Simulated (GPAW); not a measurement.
# Energy-loss spectra of AlP at finite momentum

Wanted: the plasmon energy of AlP and how it moves with q. The cell comes from an older database entry, whose edges can differ from later determinations, mostly by under a per cent.

Program: GPAW 26.7.0. Level of theory: DFT, PBE, plane-wave PAW (GPAW data sets), scalar-relativistic, RPA, finite momentum transfer. Results are calculated unless marked as measured.

The database entry behind the starting cell differs from later determinations by our own check (0.1 to 0.3 % short, probably kX units), so it need not match the best structure at ambient conditions.

## (1) The structure

The structure is cubic, space group F-43m (No. 216). Conventional cell: a = 5.451 Å, b = 5.451 Å, c = 5.451 Å, α = 90.00°, β = 90.00°, γ = 90.00°. P has 4 Al at 2.36 Å nearest. Al has 4 P at 2.36 Å nearest. Farther neighbours are not listed.

## (2) Ground state

The self-consistent density comes first; it also tells whether there is a gap, which decides the occupations and the need for a Drude term.

This step: DFT, PBE, plane-wave PAW (GPAW data sets), scalar-relativistic, ground state (GPAW 26.7.0).

The input, gs.py:

```python
from ase import Atoms
from ase.dft.bandgap import bandgap
from gpaw import GPAW, PW, FermiDirac

atoms = Atoms(['P', 'Al'],
              cell=[[0.000000000000, 2.725500000000, 2.725500000000],
                    [2.725500000000, 0.000000000000, 2.725500000000],
                    [2.725500000000, 2.725500000000, 0.000000000000]],
              scaled_positions=[[0.750000000000, 0.750000000000, 0.750000000000],
                                [0.000000000000, 0.000000000000, 0.000000000000]],
              pbc=[True, True, True])
atoms.calc = GPAW(mode=PW(500), xc='PBE', kpts={'size': (8, 8, 8), 'gamma': True},
                  occupations=FermiDirac(0.05), maxiter=150, txt='gs.txt')
print('energy (eV)', atoms.get_potential_energy())
print('Fermi level (eV)', atoms.calc.get_fermi_level())
print('valence electrons', atoms.calc.get_number_of_electrons())
print('gap (eV)', bandgap(atoms.calc, output=None)[0])
print('direct gap (eV)', bandgap(atoms.calc, direct=True, output=None)[0])
atoms.calc.write('gs.gpw')
```

On the command line:

```bash
$ OMP_NUM_THREADS=1 python gs.py
```

Numbers of over 12 decimals in the logs are rounded to 6 here.

Log:

```text
__  _  _
 | _ |_)|_||  |
 |__||  | ||/\| - 26.7.0

Versions:
  Python: 3.12.14
  ASE:    3.29.0
  Numpy:  2.5.5
  Scipy:  1.18.1
  Libxc:  7.0.0

Input parameters:
  mode=PW(ecut=500.0),
  kpts=MonkhorstPack(size=(8, 8, 8), gamma=True),
  maxiter=150,
  occupations=Occupations(name='fermi-dirac', width=0.05, fixmagmom=False),
  xc=XC(name='PBE')

Diagonalizing LCAO Hamiltonian
Converting LCAO to pw mode

[...]
|          6 |         8.862 |     0.000 |
|          7 |         8.862 |     0.000 |

Gap: 1.567 eV
Transition (v -> c):
  (s=0, k=0, n=3, [0.00, 0.00, 0.00]) -> (s=0, k=24, n=4, [0.50, 0.50, 0.00])
Direct/indirect transitions are different
Direct gap: 3.343 eV
Transition at: (s=0, k=0, n=3, [0.00, 0.00, 0.00])

--- standard output ---
energy (eV) -10.325061
Fermi level (eV) 5.090436
valence electrons 8.0
gap (eV) 1.567235
direct gap (eV) 3.343473
[key lines of the parts left out:]
Converged in 8 steps
Free energy:     -10.325061
dipole moment: (-6.401573, -6.401573, -6.401573)  # |e|*Ang
```

Elapsed: 4.5 s, on 1 thread of Arm Neoverse V1, shared host; peak memory 0.13 GiB.

This step gave:

* energy: -10.33 eV
* Fermi energy: 5.090 eV
* gap on the k-mesh: 1.567 eV
* direct gap on the mesh: 3.343 eV
* electrons: 8

There is a gap, 1.57 eV on this mesh (points off the mesh can give less).

## (3) Bands for the response

The response needs many more empty bands than the density does.

This step: DFT, PBE, plane-wave PAW (GPAW data sets), scalar-relativistic, bands at fixed density (GPAW 26.7.0).

The input, nscf.py:

```python
from ase.dft.bandgap import bandgap
from gpaw import GPAW, FermiDirac

calc = GPAW('gs.gpw').fixed_density(kpts={'size': (15, 15, 15), 'gamma': True}, nbands=46, convergence={'bands': 40},
                                    occupations=FermiDirac(0.001), txt='nscf.txt')
print('gap (eV)', bandgap(calc, output=None)[0])
print('direct gap (eV)', bandgap(calc, direct=True, output=None)[0])
print('top band over the Fermi level (eV)', min(calc.get_eigenvalues(kpt=k)[39] for k in range(len(calc.get_ibz_k_points()))) - calc.get_fermi_level())
calc.write('full.gpw', mode='all')
```

On the command line:

```bash
$ OMP_NUM_THREADS=1 python nscf.py
```

Log:

```text
Diagonalizing LCAO Hamiltonian
Converting LCAO to pw mode
convergence criteria:
- Maximum integral of absolute [eigenst]ate change: 4e-08 eV^2 / valence electron
maximum number of iterations: 150

SCF iterations
|iter     |      energy | eigst |  dens |
|iter:   1||             | +4.11 |       |
|iter:   2||             | +2.80 |       |
|iter:   3||             | +1.79 |       |
[...]
|iter:  14||             | -6.91 |       |
|iter:  15||             | -7.35 |       |
|iter:  16||             | -7.77c|       |
SCF steps: 16
  __  _  _
 | _ |_)|_||  |
 |__||  | ||/\| - 26.7.0

Versions:
  Python: 3.12.14
  ASE:    3.29.0
  Numpy:  2.5.5
  Scipy:  1.18.1
  Libxc:  7.0.0

Input parameters:
  mode=PW(ecut=500.0),
  convergence={'bands': 40},
  gpts=array([20, 20, 20]),
  kpts=MonkhorstPack(size=(15, 15, 15), gamma=True),
  maxiter=150,
  nbands=46,
  occupations=Occupations(name='fermi-dirac', width=0.001, fixmagmom=False),
  parallel={},
  xc=XC(name='PBE')

--- standard output ---
gap (eV) 1.595898
direct gap (eV) 3.343473
top band over the Fermi level (eV) 42.212832
```

Elapsed: 1.9 min, on 1 thread; peak memory 0.25 GiB.

Read-outs, printed or worked out from the files:

| Quantity | Value |
| --- | --- |
| gap on the k-mesh | 1.596 eV |

## (4) Loss at finite momentum

The inverse dielectric function at finite momentum is what electrons and inelastic X-rays measure.

This step: DFT, PBE, plane-wave PAW (GPAW data sets), scalar-relativistic, RPA, finite momentum transfer (GPAW 26.7.0).

The input, eels.py:

```python
import numpy as np
from gpaw.response.df import DielectricFunction

df = DielectricFunction('full.gpw', frequencies={'type': 'nonlinear', 'domega0': 0.03, 'omega2': 8},
                        ecut=60,
                        eta=0.2,
                        nbands=40,
                        txt='df.txt')
for i, q_c in enumerate([[0.0666666667, 0.0000000000, 0.0000000000], [0.1333333333, 0.0000000000, 0.0000000000], [0.2000000000, 0.0000000000, 0.0000000000], [0.2666666667, 0.0000000000, 0.0000000000], [0.3333333333, 0.0000000000, 0.0000000000], [0.4000000000, 0.0000000000, 0.0000000000]]):
    df.get_eels_spectrum(xc='RPA', q_c=np.array(q_c), filename=f'eels_{i}.csv')
```

On the command line:

```bash
$ OMP_NUM_THREADS=1 python eels.py
```

Log:

```text
Using integrator: PointIntegrator
NonLinearFrequencyDescriptor(from 0.000 to 59.487 eV, 487 points)
Nonperiodic BCs:  [False False False]
Using integrator: PointIntegrator
NonLinearFrequencyDescriptor(from 0.000 to 59.487 eV, 487 points)
Nonperiodic BCs:  [False False False]

Calculating chi0 body with:
    Ground state adapter containing:
    Number of spins: 1
    Number of kpoints: 3375
    Number of irreducible kpoints: 120
    Number of completely occupied states: 4
    Number of partially occupied states: 4

    Linear response parametrization:
    q_c: [0.0666666667, 0.0, 0.0]
    Number of frequency points: 487
    Planewave cutoff: 60.0
    Number of bands: 40
    Number of planewaves: 55
    Broadening (eta): 0.2

Integrating chi0 body.

Symmetries of q_c:
    Direct symmetries (Uq -> q): 6
    Indirect symmetries (TUq -> q): 0
In total 6 allowed symmetries.

680 groups of equivalent kpoints. 79.851852% reduction.

Integral kind: spectral function
```

Run time: 1.8 min. Hardware: 1 thread; peak memory 0.27 GiB.

This step gave:

```
centre of weight of the strongest loss peak in the window : 16.87 eV
```

The momentum lies along (-0.58, 0.58, 0.58). Table of loss function −Im 1/ε(q,E) by energy loss; read off at these points:

```csv
energy loss (eV),q = 0.13 Å⁻¹,q = 0.27 Å⁻¹,q = 0.40 Å⁻¹,q = 0.53 Å⁻¹,q = 0.67 Å⁻¹,q = 0.80 Å⁻¹
0.00,0,0,0,0,0,0
2.50,0.00544,0.00517,0.00490,0.00470,0.00454,0.00427
5.00,0.0665,0.0544,0.0452,0.0388,0.0324,0.0274
7.50,0.159,0.141,0.139,0.124,0.114,0.106
10.00,0.303,0.314,0.271,0.232,0.242,0.218
12.50,0.637,0.638,0.615,0.593,0.538,0.456
15.00,2.31,2.06,1.71,1.36,1.08,0.940
16.03,3.04,2.71,2.35,1.87,1.46,1.11
17.50,2.91,3.01,2.93,2.65,2.23,1.72
17.83,2.93,2.88,2.92,2.81,2.41,1.89
20.00,1.18,1.27,1.51,1.80,2.09,2.25
22.50,0.485,0.532,0.609,0.723,0.917,1.20
25.00,0.255,0.269,0.280,0.297,0.333,0.396
27.50,0.168,0.159,0.151,0.147,0.153,0.177
30.00,0.0755,0.0718,0.0728,0.0763,0.0823,0.0999
32.50,0.0399,0.0429,0.0460,0.0518,0.0604,0.0698
35.00,0.0248,0.0290,0.0346,0.0394,0.0444,0.0490
```

The loss function −Im 1/ε(q,E) (q = 0.13 Å⁻¹) has its highest peak at 16.0 eV.

## (5) Loss with ALDA

ALDA on top of RPA lets exchange and correlation respond too.

This step: DFT, PBE, plane-wave PAW (GPAW data sets), scalar-relativistic, linear-response TDDFT with the ALDA kernel, finite momentum transfer (GPAW 26.7.0).

eels.py, as its differences from that of step 4:

```diff
@@ -9,2 +9,2 @@
 for i, q_c in enumerate([[0.0666666667, 0.0000000000, 0.0000000000], [0.1333333333, 0.0000000000, 0.0000000000], [0.2000000000, 0.0000000000, 0.0000000000], [0.2666666667, 0.0000000000, 0.0000000000], [0.3333333333, 0.0000000000, 0.0000000000], [0.4000000000, 0.0000000000, 0.0000000000]]):
-    df.get_eels_spectrum(xc='RPA', q_c=np.array(q_c), filename=f'eels_{i}.csv')
+    df.get_eels_spectrum(xc='ALDA', q_c=np.array(q_c), filename=f'eels_{i}.csv')
```

On the command line:

```bash
$ OMP_NUM_THREADS=1 python eels.py
```

Log:

```text
Using integrator: PointIntegrator
NonLinearFrequencyDescriptor(from 0.000 to 59.487 eV, 487 points)
Nonperiodic BCs:  [False False False]
Using integrator: PointIntegrator
NonLinearFrequencyDescriptor(from 0.000 to 59.487 eV, 487 points)
Nonperiodic BCs:  [False False False]

Calculating chi0 body with:
    Ground state adapter containing:
    Number of spins: 1
    Number of kpoints: 3375
    Number of irreducible kpoints: 120
    Number of completely occupied states: 4
    Number of partially occupied states: 4

    Linear response parametrization:
    q_c: [0.0666666667, 0.0, 0.0]
    Number of frequency points: 487
    Planewave cutoff: 60.0
    Number of bands: 40
    Number of planewaves: 55
    Broadening (eta): 0.2

Integrating chi0 body.

Symmetries of q_c:
    Direct symmetries (Uq -> q): 6
    Indirect symmetries (TUq -> q): 0
In total 6 allowed symmetries.

680 groups of equivalent kpoints. 79.851852% reduction.

Integral kind: spectral function
```

Run time: 1.9 min. Hardware: 1 thread; peak memory 0.43 GiB.

Numbers from this step:

```
centre of weight of the strongest loss peak in the window : 16.98 eV
```

The momentum lies along (-0.58, 0.58, 0.58). The loss function −Im 1/ε(q,E) by energy loss; read off at these points:

```csv
energy loss (eV),q = 0.13 Å⁻¹,q = 0.27 Å⁻¹,q = 0.40 Å⁻¹,q = 0.53 Å⁻¹,q = 0.67 Å⁻¹,q = 0.80 Å⁻¹
0.00,0,0,0,0,0,0
2.50,0.00534,0.00516,0.00500,0.00491,0.00487,0.00470
5.00,0.0638,0.0539,0.0463,0.0411,0.0354,0.0309
7.50,0.148,0.136,0.138,0.129,0.124,0.121
10.00,0.278,0.296,0.260,0.234,0.257,0.241
12.50,0.594,0.611,0.609,0.612,0.576,0.513
15.00,2.25,2.04,1.72,1.40,1.15,1.03
17.50,3.51,3.52,3.38,3.05,2.57,2.04
17.83,3.44,3.31,3.34,3.23,2.80,2.24
20.00,1.07,1.19,1.44,1.74,2.06,2.33
22.50,0.437,0.477,0.536,0.626,0.777,0.985
25.00,0.241,0.241,0.243,0.254,0.283,0.338
27.50,0.121,0.112,0.111,0.113,0.123,0.145
30.00,0.0553,0.0555,0.0590,0.0648,0.0711,0.0868
32.50,0.0330,0.0369,0.0403,0.0456,0.0537,0.0626
35.00,0.0233,0.0262,0.0299,0.0339,0.0393,0.0439
```

The centre of weight of the strongest loss peak goes from 16.9 to 17.0 eV, at about the same cost with the bands' step included (this step alone took 1.9 min, against 1.8 min).

## (6) Summary of results

| Quantity | Value |
| --- | --- |
| centre of weight of the strongest loss peak in the window (loss at finite momentum, q = 0.13 per Å) | 16.9 eV |
| centre of weight of the strongest loss peak in the window (loss with ALDA, q = 0.13 per Å) | 17.0 eV |

What this shows: The centre of weight of the loss peak changes by under 1 % in “loss with ALDA”. At q = 0.13 Å⁻¹ the loss function has distinct maxima near 16.1 eV. Loss at finite momentum: the centre of weight of the main loss peak, taken over the points above half height, moves from 16.9 eV at q = 0.13 Å⁻¹ to 19.4 eV at 0.80 Å⁻¹. Loss with ALDA: the centre of weight of the main loss peak, taken over the points above half height, moves from 17.0 eV at q = 0.13 Å⁻¹ to 19.0 eV at 0.80 Å⁻¹. Heights and fine structure depend on the k-mesh and the broadening typed. The window ends at 36 eV, and stronger loss can lie above it. Excitons are missing, and the PBE gap sets the onset of loss too low as a rule.

[Machine, clock and banner lines and Python warnings are left out of the logs.]

[Logs are printed without paths, hosts, clocks, repeated set-up lines and the standing remarks that a program may print on its own settings, such as how far it seeks lower states.]

[Hosts, paths, dates, database ids (printed as entryN), source tags and the programs' standing remarks are cut or masked in the printed files.]
